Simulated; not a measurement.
# Monolayer ZrSiTe: surface electronic structure, part 3 of 3

Wanted: the bands by layer, the work function or ionisation potential, and valence spectra of monolayer ZrSiTe. Spin–orbit coupling is left out of the bands unless a step names it.

DFT, LDA, plane-wave PAW, default files, scalar-relativistic.

So far, work function, upper face (eV): step 3 (relaxation) 4.91. Also gap on the k-mesh (eV): step 2 (the crystal that the slab is cut from) 0.149.

### Step 4. Layer-resolved bands, DOS and potential (continued)

Window up to 3.3 eV. Shell moments, by row:

```
element  shell  occupied states an atom  centre of occupied part (eV)  rms width of occupied part (eV)  centre up to the window's top (eV)  rms width up to the window's top (eV)
     Te     5s                    1.751                        -10.69                            2.474                              -9.974                                  3.855
     Te     5p                    4.304                         -3.13                            2.742                              -2.323                                  3.162
     Zr     5s                   0.5366                        -7.621                            4.203                              -5.498                                  5.551
     Zr     4p                    5.872                        -26.99                           0.1019                              -26.99                                 0.1019
     Zr    5p*                   0.2492                        -3.874                            3.128                              0.2168                                  3.434
     Zr     4d                    3.285                        -3.115                            2.688                             -0.1701                                  3.182
     Si     3s                    1.262                         -7.52                            3.134                              -5.619                                  4.843
     Si     3p                    2.788                        -4.017                            4.098                              -2.816                                  4.423
```

The spectra weight each projected shell by its atomic cross section (Dirac–Hartree–Slater) and angular factor, for unpolarised light with the analyser at 60° from the beam. Broadening, on top of any smearing of the DOS itself: a Gaussian of 0.35 eV and a Lorentzian of 0.1 eV plus 0.05 times the binding energy (full widths), Fermi edge at 77 K. Each atom is damped by exp[−depth/(λ cos θ)], θ = 0° from the normal, λ from the universal curve. Curves are cut 10 eV under the photon energy, above any shell that the free atom's threshold puts out of reach, or at the lower edge of the window: 11.2 eV at 21.2 eV, 28.9 eV at 150 eV, 28.9 eV at 600 eV, 28.9 eV at 1486.7 eV and 28.9 eV at 8047.8 eV. A star in tables and legends marks shells that hold the states left over by the projection (0.7 % of the filled ones), a stand-in for orbitals that the files don't project on. Dipole terms alone, which is rough above 3 keV; no background, satellites or final-state effects.

Share of each shell in the spectrum's area (%), by photon energy:

```
shell  21.2 eV  150 eV  600 eV  1486.7 eV  8047.8 eV
Te 5s      0.1     7.5     6.1        7.5       18.4
Te 5p     26.1     8.3    10.6       13.6       18.8
Zr 4p      0.0    41.7    57.5       64.4       56.9
Zr 4d     71.3    21.1    17.9        9.0        1.5
Si 3s      0.7     7.3     4.0        3.4        2.8
Si 3p      1.6    13.2     3.1        1.2        0.2
```

Cross sections used, in Mb an electron:

```
shell  21.2 eV  150 eV  600 eV  1486.7 eV  8047.8 eV
Te 5s    0.034   0.027  0.0039     8.4e-4     3.3e-5
Te 5p      1.4   0.013  0.0028     6.2e-4     1.4e-5
Zr 4p        -   0.056   0.012     0.0024     3.5e-5
Zr 4d      5.5   0.047  0.0064     5.6e-4     1.5e-6
Si 3s     0.13   0.041  0.0037     5.3e-4     7.1e-6
Si 3p     0.15   0.034  0.0013     8.8e-5     2.4e-7
```

Regions along c: top from 12.0 to 18.3 Å, middle from 9.8 to 12.0 Å.

States with weight above 0.08 nearest the zero at M of the zone, within the window kept, -8.0 to 3.4 eV (levels that the program groups as degenerate share a row):

```
E (eV)  weight, total  weight, top  weight, middle
 -7.00           2.00         0.18            1.65
 -5.29           2.00         0.18            1.64
 -4.20           2.00         0.99            0.02
 -4.15           2.00         0.99            0.02
 -2.22           2.00         0.89            0.21
 -1.68           2.00         0.55            0.91
  1.46           2.00         0.85            0.30
  3.16           2.00         0.96            0.07
```

States with weight above 0.08 nearest the zero at Γ of the zone, within the window kept, -8.0 to 3.4 eV (levels that the program groups as degenerate share a row):

```
E (eV)  weight, total  weight, top  weight, middle
 -1.94           1.00         0.44            0.13
 -1.69           1.00         0.28            0.44
 -1.31           2.00         0.97            0.06
 -0.96           2.00         0.89            0.23
  1.02           1.00         0.30            0.40
  1.19           1.00         0.29            0.41
  1.74           1.00         0.47            0.05
  1.88           1.00         0.49            0.02
  2.00           2.00         0.77            0.46
  2.06           1.00         0.45            0.09
```

States with weight above 0.08 nearest the zero at X of the zone, within the window kept, -8.0 to 3.4 eV (levels that the program groups as degenerate share a row):

```
E (eV)  weight, total  weight, top  weight, middle
 -5.13           2.00         0.93            0.14
 -2.48           2.00         0.76            0.48
 -1.94           2.00         0.91            0.18
 -1.15           2.00         0.83            0.34
 -0.64           2.00         0.72            0.56
 -0.46           2.00         0.48            1.04
  2.66           2.00         0.70            0.60
  2.89           2.00         0.89            0.23
```

The largest force component on a free atom is 0.173 eV/Å. The relaxation held a dispersion term that this run leaves out, so the two needn't agree; the term doesn't enter the levels. The work function differs by 0.12 eV from that of the relaxation's coarser mesh, a measure of the mesh error. At the Fermi level the DOS is 2.86 states/eV a cell, and on the broadened curves Zr 4d holds 60 % of the total there.

### Step 5. Core holes

System of this step: ZrSiTe. The cell holds 24 atoms: 8 Te, 8 Zr and 8 Si. Cell: a = 7.380 Å, b = 7.380 Å, c = 21.883 Å, α = 90.0°, β = 90.0°, γ = 90.0°. It derives from ZrSiTe. How the cell was made: sheets cut from a layered crystal; 1 sheet. Regions: L1, 4 atoms (4 Te); L2, 4 atoms (4 Zr); L3, 8 atoms (8 Si); rest, 8 atoms (4 Zr and 4 Te). Vacuum lies along c.

One site of each element is chosen, so the run gives levels and no shifts between sites. Each chosen atom gets a core hole in a self-consistent pass of its own, in a cell repeated 2×2×1 to part the hole from its images.

input.yaml reads:

```yaml
crystal:
  lattice:
    - [7.38, 0.0, 0.0]
    - [0.0, 7.38, 0.0]
    - [0.0, 0.0, 21.8832]
  atoms:
    - { symbol: Te, position: [0.25, 0.0, 0.6524555313] }
    - { symbol: Te, position: [0.25, 0.5, 0.6524555313] }
    - { symbol: Te, position: [0.75, 0.0, 0.6524555313] }
    - { symbol: Te, position: [0.75, 0.5, 0.6524555313] }
    - { symbol: Zr, position: [0.0, 0.25, 0.5946922614] }
    - { symbol: Zr, position: [0.0, 0.75, 0.5946922614] }
    - { symbol: Zr, position: [0.5, 0.25, 0.5946922614] }
    - { symbol: Zr, position: [0.5, 0.75, 0.5946922614] }
    - { symbol: Si, position: [0.25, 0.25, 0.5] }
    - { symbol: Si, position: [0.25, 0.75, 0.5] }
    - { symbol: Si, position: [0.75, 0.25, 0.5] }
    - { symbol: Si, position: [0.75, 0.75, 0.5] }
    - { symbol: Si, position: [0.0, 0.0, 0.5] }
    - { symbol: Si, position: [0.0, 0.5, 0.5] }
    - { symbol: Si, position: [0.5, 0.0, 0.5] }
    - { symbol: Si, position: [0.5, 0.5, 0.5] }
    - { symbol: Zr, position: [0.25, 0.0, 0.4053077386] }
    - { symbol: Zr, position: [0.25, 0.5, 0.4053077386] }
    - { symbol: Zr, position: [0.75, 0.0, 0.4053077386] }
    - { symbol: Zr, position: [0.75, 0.5, 0.4053077386] }
    - { symbol: Te, position: [0.0, 0.25, 0.3475444687] }
    - { symbol: Te, position: [0.0, 0.75, 0.3475444687] }
    - { symbol: Te, position: [0.5, 0.25, 0.3475444687] }
    - { symbol: Te, position: [0.5, 0.75, 0.3475444687] }
kpoints:
  mp_grid: { grid: [4, 4, 1] }
scf:
  occupations: { method: fermi_dirac, width: 0.02 }
  n_extra_bands: 8
hamiltonian:
  xc: lda
  pseudopotentials: { kind: paw }
output:
  forces: true
  write_potential: true
  volumetric_format: []
  core_levels:
    shells: { Te: "3d", Zr: "3d", Si: "2p" }
    counted_from: fermi_level
    add_spin: false
```

Started as:

```console
dft run input.yaml --threads 2 --pin off --max-ram 6144MiB --backend cpu --events-out ev --progress --plain --runs-dir out
```

Wall time 4.6 min (2 threads of Arm Neoverse V1, shared host); peak memory 2.6 GiB.

This step gave:

```
free energy             : -92126.1270 eV
energy at zero smearing : -92126.1169 eV
smearing term TS        : 0.02023 eV
symmetry operations     : 64
```

Levels are total-energy differences with one electron taken from the core. The electron goes to the Fermi level, so the difference is a binding energy from E_F. The hole's nearest image is 7.4 Å away, and the holes carry no spin, so absolute levels are rough.

```
atom   region  shell  level (eV)  shift (eV)     j lines (eV)  doubts
 Te1  layer 1     3d      572.30           -  578.51 / 568.16       -
 Zr5  layer 2     3d      178.41           -  179.84 / 177.46       -
 Si9  layer 3     2p       98.81           -    99.22 / 98.60       -
```

Levels of p, d and f shells are means over their two j lines, weighted by degeneracy; the splitting comes from the atom's own solve. 

### Step 6. Density and potential on the grid

System of this step: ZrSiTe. The cell holds 6 atoms: 2 Te, 2 Zr and 2 Si. Its edges and angles: a = 3.690 Å, b = 3.690 Å, c = 21.883 Å, α = 90.0°, β = 90.0°, γ = 90.0°. It derives from ZrSiTe. How the cell was made: sheets cut from a layered crystal; 1 sheet. Regions: L1, 1 atom (1 Te); L2, 1 atom (1 Zr); L3, 2 atoms (2 Si); rest, 2 atoms (1 Zr and 1 Te). Vacuum lies along c.

The density, the localisation function and the potential are written on the grid, to look at the bonding.

input.yaml reads:

```yaml
crystal:
  lattice:
    - [3.69, 0.0, 0.0]
    - [0.0, 3.69, 0.0]
    - [0.0, 0.0, 21.8832]
  atoms:
    - { symbol: Te, position: [0.5, 0.0, 0.6524555313] }
    - { symbol: Zr, position: [0.0, 0.5, 0.5946922614] }
    - { symbol: Si, position: [0.5, 0.5, 0.5] }
    - { symbol: Si, position: [0.0, 0.0, 0.5] }
    - { symbol: Zr, position: [0.5, 0.0, 0.4053077386] }
    - { symbol: Te, position: [0.0, 0.5, 0.3475444687] }
kpoints:
  mp_grid: { grid: [8, 8, 1] }
scf:
  occupations: { method: fermi_dirac, width: 0.02 }
  n_extra_bands: 8
hamiltonian:
  xc: lda
  pseudopotentials: { kind: paw }
output:
  forces: true
  write_density: true
  write_potential: true
  elf: true
  volumetric_format: npy
```

The job ended after 7.3 s (2 threads; peak memory 0.59 GiB).

Numbers from this step:

| Quantity | Value |
| --- | --- |
| free energy | -23031.5317 eV |
| energy at zero smearing | -23031.5292 eV |
| smearing term TS | 0.005058 eV |
| symmetry operations | 16 |

ELF in the ca plane at fractional y = 0.000, with atoms of Te and Si and Zr within 0.2 Å of it. It is the smooth field of the valence electrons, not physical close to the nuclei.

Ten even steps from '0' (0.00) to '9' (0.86), each cell a mean:
```
00001222224897435996334443210000000000000000
00001111112488656764357666764210000000000000
00001113675347765432476556788631000000000000
00000027879524432112564213689853100000000000
00000038627722221002553001589863100000000000
00000038758622321002553001589863100000000000
00000015888435653212565435788742000000000000
00001111333368766643467666776420000000000000
00001121112698536885345655432100000000000000
00001222225997445996323322100000000000000000
```
Columns run along c (16.0 Å, from fractional 0.26 to 0.99 of the cell), rows up along a (3.7 Å). Atoms in or near the plane, at fractional coordinates: Te at (0.65, 0.50), Si at (0.50, 0.00), Zr at (0.41, 0.50).

Valence density in the ca plane at fractional y = 0.000, with atoms of Te and Si and Zr within 0.2 Å of it. It is the smooth field of the valence electrons, not physical close to the nuclei.

Values in units of 1e0 e/Å³, 6 rows by 16 columns, each cell a mean:
```
0.0 0.0 0.0 0.0 0.0 0.1 0.2 0.2 0.4 0.3 0.2 0.2 0.2 0.1 0.0 0.0
0.0 0.0 0.0 0.0 0.0 0.1 0.7 1.1 0.3 0.3 0.1 0.4 1.4 0.3 0.0 0.0
0.0 0.0 0.0 0.0 0.0 0.1 2.2 3.0 0.3 0.1 0.1 1.0 9.9 1.0 0.0 0.0
0.0 0.0 0.0 0.0 0.0 0.1 1.9 2.6 0.3 0.1 0.1 0.8 6.9 0.8 0.0 0.0
0.0 0.0 0.0 0.0 0.0 0.1 0.4 0.6 0.4 0.3 0.2 0.3 0.7 0.2 0.0 0.0
0.0 0.0 0.0 0.0 0.0 0.1 0.1 0.2 0.3 0.2 0.3 0.1 0.2 0.1 0.0 0.0
```
Columns run along c (16.0 Å, from fractional 0.09 to 0.82 of the cell), rows up along a (3.7 Å). Atoms in or near the plane, at fractional coordinates: Te at (0.65, 0.50), Si at (0.50, 0.00), Zr at (0.41, 0.50).

Electrostatic potential energy in the ca plane at fractional y = 0.000, with atoms of Te and Si and Zr within 0.2 Å of it. With pseudopotentials it is smooth inside the atoms' cores, unlike the true potential.

Values in eV, 6 rows by 16 columns, each cell a mean:
```
  7   7   7   7   7   7   6   4   2   1 -33 -24   4   3   3   6
  7   7   7   7   7   7   6   1 -21 -11  -3   0   5  -6 -11   3
  7   7   7   7   7   7   6  -3 -49 -33   3   5   5  -5   4  -3
  7   7   7   7   7   7   6  -2 -44 -28   2   4   5  -7   0  -2
  7   7   7   7   7   7   6   3 -10  -5 -11  -6   5  -2  -8   4
  7   7   7   7   7   7   6   5   3   2 -40 -30   4   4   4   6
```
Columns run along c (16.0 Å, from fractional 0.01 to 0.74 of the cell; values clipped at the 3rd and 97th percentile), rows up along a (3.7 Å). Atoms in or near the plane, at fractional coordinates: Te at (0.65, 0.50), Si at (0.50, 0.00), Zr at (0.41, 0.50).

### Step 7. Results

| Property | Result |
| --- | --- |
| work function | 4.79 eV |

What this shows: The Fermi level of monolayer ZrSiTe lies 4.79 eV below the vacuum. At 21.2 eV the valence spectrum has its highest listed peaks within 10.8 eV at 1.4 eV (Zr 4d), 3.4 eV (Zr 4d) and 4.5 eV (Zr 4d). At 1486.7 eV the valence spectrum has its highest listed peaks within 13 eV at 1.4 eV (mixed, Zr 4d leading), 2.0 eV (Te 5p), 2.9 eV (Te 5p), 3.4 eV (Te 5p) and 11.1 eV (Te 5s), and the deeper Zr 4p line at 27.0 eV is higher still (without the spin–orbit splitting that a measurement shows). The shell named is the one with most of the intensity, cross sections included, not always the one with most states there. In the main run, from 1486.7 eV towards hard X-rays the Te 5s share grows by 11 points, as its cross section falls more slowly with photon energy than those of the shells it gains on. The in-plane lattice is the parent's, not this functional's own. Small or evenly spaced maxima in the DOS and spectra can be ripples of the k-mesh. Spin–orbit coupling is left out, which matters for the heavy atoms here.

[Logs are printed without paths, hosts, clocks, repeated set-up lines and the standing remarks that a program may print on its own settings, such as how far it seeks lower states.]

[Hosts, paths, dates, database ids (printed as entryN), source tags and the programs' standing remarks are cut or masked in the printed files.]

[Maps of the electrostatic potential energy from the program leave out the sawtooth potential of an applied field or a dipole correction, so their vacuum need not be flat; work functions include it.]
